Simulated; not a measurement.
## FeNi3 (Awaruite): exchange against doping, a fit and a prediction

How does one exchange coupling of FeNi3 (Awaruite) follow doping? One row of the series is withheld as a test of the fit.

Method: PBEsol; plane-wave spin-polarised DFT, collinear, default PAW files, exchange couplings from one run's states.

In doubt: couplings from runs with rigid moments are approximate, which bears on exchange couplings and what follows from them.

## Step 1: The starting structure

Symmetry: Pm-3m, No. 221, cubic system. The conventional cell has a = 3.545 Å, b = 3.545 Å, c = 3.545 Å, α = 90.00°, β = 90.00°, γ = 90.00°. Fe has 12 Ni at 2.51 Å nearest. Nearest to Ni lie 4 Fe at 2.51 Å and 8 Ni at 2.51 Å. Farther neighbours are not listed.

## Step 2: The reference run

Contents of input.yaml:

```yaml
crystal:
  lattice:
    - [3.545, 0.0, 0.0]
    - [0.0, 3.545, 0.0]
    - [0.0, 0.0, 3.545]
  atoms:
    - { symbol: Fe, position: [0.0, 0.0, 0.0], spin: 2.9 }
    - { symbol: Ni, position: [0.0, 0.5, 0.5], spin: 0.7 }
    - { symbol: Ni, position: [0.5, 0.0, 0.5], spin: 0.7 }
    - { symbol: Ni, position: [0.5, 0.5, 0.0], spin: 0.7 }
magnetization:
  spin_polarized: true
kpoints:
  mp_grid: { grid: [12, 12, 12] }
  band_path:
    path:
      - [0.0, 0.0, 0.0]
      - [0.0, 0.5, 0.0]
      - [0.5, 0.5, 0.0]
      - [0.0, 0.0, 0.0]
      - [0.5, 0.5, 0.5]
      - [0.0, 0.5, 0.0]
      - [0.5, 0.5, 0.5]
    npoints: 11
hamiltonian:
  xc: pbesol
scf:
  occupations: { method: fermi_dirac, width: 0.1 }
  lower_state_search: "off"
output:
  write_bands: true
  eigenstates:
    nscf_kmesh: { grid: [12, 12, 12] }
    top_band: c70
    exchange_couplings: { magnetic: [{ species: Fe }, { species: Ni }], moments: rigid }
checkpoint:
  read: ground.run
```

Launch:

```
dft run input.yaml --threads 4 --pin off --max-ram 8192MiB --backend cpu --events-out ev --progress --plain --runs-dir out
```

Numbers of over 12 decimals in the logs are rounded to 6 here.

What it wrote:

```text
[...]
k-point 0 ↑: bands = [... 31 lower, 17.3949, 17.3949, 17.3949, 17.4590, 17.4590, 17.4590, 20.1786, 20.1786, ... 6 higher]
  k-point 1 ↑: bands = [... 31 lower, 17.2287, 17.2520, 17.3877, 17.3877, 17.3949, 17.4591, 19.7102, 20.4716, ... 6 higher]
  k-point 2 ↑: bands = [... 31 lower, 17.1240, 17.2172, 17.2502, 17.2502, 17.3950, 17.4593, 18.6651, 21.1791, ... 6 higher]
  k-point 83 ↓: bands = [... 31 lower, 17.5311, 18.1440, 18.1440, 18.1440, 18.9109, 18.9109, 18.9109, 19.2132, ... 6 higher]
[key lines of the parts left out:]
SCF converged after 2 iterations
Magnetization: 4.8013 μB (37.4006 up, 32.5994 down)
Free energy (F): -21864.084544 eV
Fermi energy:    18.070950 eV
```

Elapsed: 41 s, on 4 threads of Arm Neoverse V2, shared host; peak memory 0.7 GiB.

The state is ferromagnetic, the couplings are taken by the formula for rigid moments, and E = −Σ J_ij e_i·e_j over ordered pairs of unit vectors. The series follows the Fe–Ni pairs at 2.51 Å that are the strongest in this run. The other runs add or remove electrons against a uniform background charge and converge the same order anew.

## Step 3: The series

| added electrons n (a cell) | J (meV) | mean-field temperature (K) | largest moment (μB) | cheapest rotation on the mesh | gap |
| --- | --- | --- | --- | --- | --- |
| -1.6 | 11.85 | 1108 | 3.14 | not negative | none |
| -0.8 | 11.53 | 1058 | 3.02 | not negative | none |
| 0 | 10.65 | 847 | 2.89 | not negative | none |
| +0.8 | ? | ? | ? | ? | ? |
| +1.6 | 6.459 | 330 | 2.37 | not negative | none |

The cheapest rotation is the lowest energy of a small turn of the moments; a negative one marks a state that is not the lowest by its couplings. Wanted: J at added electrons n = +0.8.

## Step 4: The fit

J follows the band filling; over a short range a straight line is the first thing to try: |J| = a + b n.

| x = n | y = \|J\| | x − x̄ | y − ȳ | fit |
| --- | --- | --- | --- | --- |
| -1.6 | 11.85 | -1.4 | 1.73 | 12.56 |
| -0.8 | 11.53 | -0.6 | 1.41 | 11.17 |
| 0 | 10.65 | 0.200 | 0.528 | 9.774 |
| 1.6 | 6.459 | 1.80 | -3.66 | 6.988 |

With x̄ = -0.2000 and ȳ = 10.12, least squares gives b = Σ(x − x̄)(y − ȳ)/Σ(x − x̄)² = -1.741 and a = ȳ − b x̄ = 9.774. At x = 0.8 the line gives y = 8.381, so J = 8.38 meV.

## Step 5: What came out

| Property | Result |
| --- | --- |
| J predicted by the fit | 8.38 meV |
| J of the withheld run | 8.75 meV |
| mean-field temperature of the withheld run | 548 K |
| largest moment of the withheld run | 2.68 μB |
| its cheapest rotation and gap | not negative, none |

**Reading.** The fit predicts 8.38 meV, and the withheld run gave 8.75 meV: a miss of 4.3 %. The line holds the rows used within 9 % of J, so the simple law is only rough over this range. The size of J changes by -1.7 meV for each added electron a cell. At constrained moments the reference run gives 17.4 meV for these pairs.

To bear in mind: Couplings at rigid moments can miss size and sign. Doping is by a uniform background charge. Temperatures are mean-field values for classical spins, which lie above the model's own transition. The cell is a database entry; whether it is the phase that this substance takes at low temperature was not checked, so the results belong to this structure alone. The program's own search for lower states was off in the run that this rests on.

[Logs and program files are shortened in this print: banners, set-up blocks, solver, clock and traceback lines can be left out without a mark of their own.]

[Logs are printed without paths, hosts, clocks, repeated set-up lines and the standing remarks that a program may print on its own settings, such as how far it seeks lower states.]

[Hosts, paths, dates, database ids (printed as entryN), source tags and the programs' standing remarks are cut or masked in the printed files.]

[Where a cell is said to come from a database of computed structures, the database is the Materials Project.]
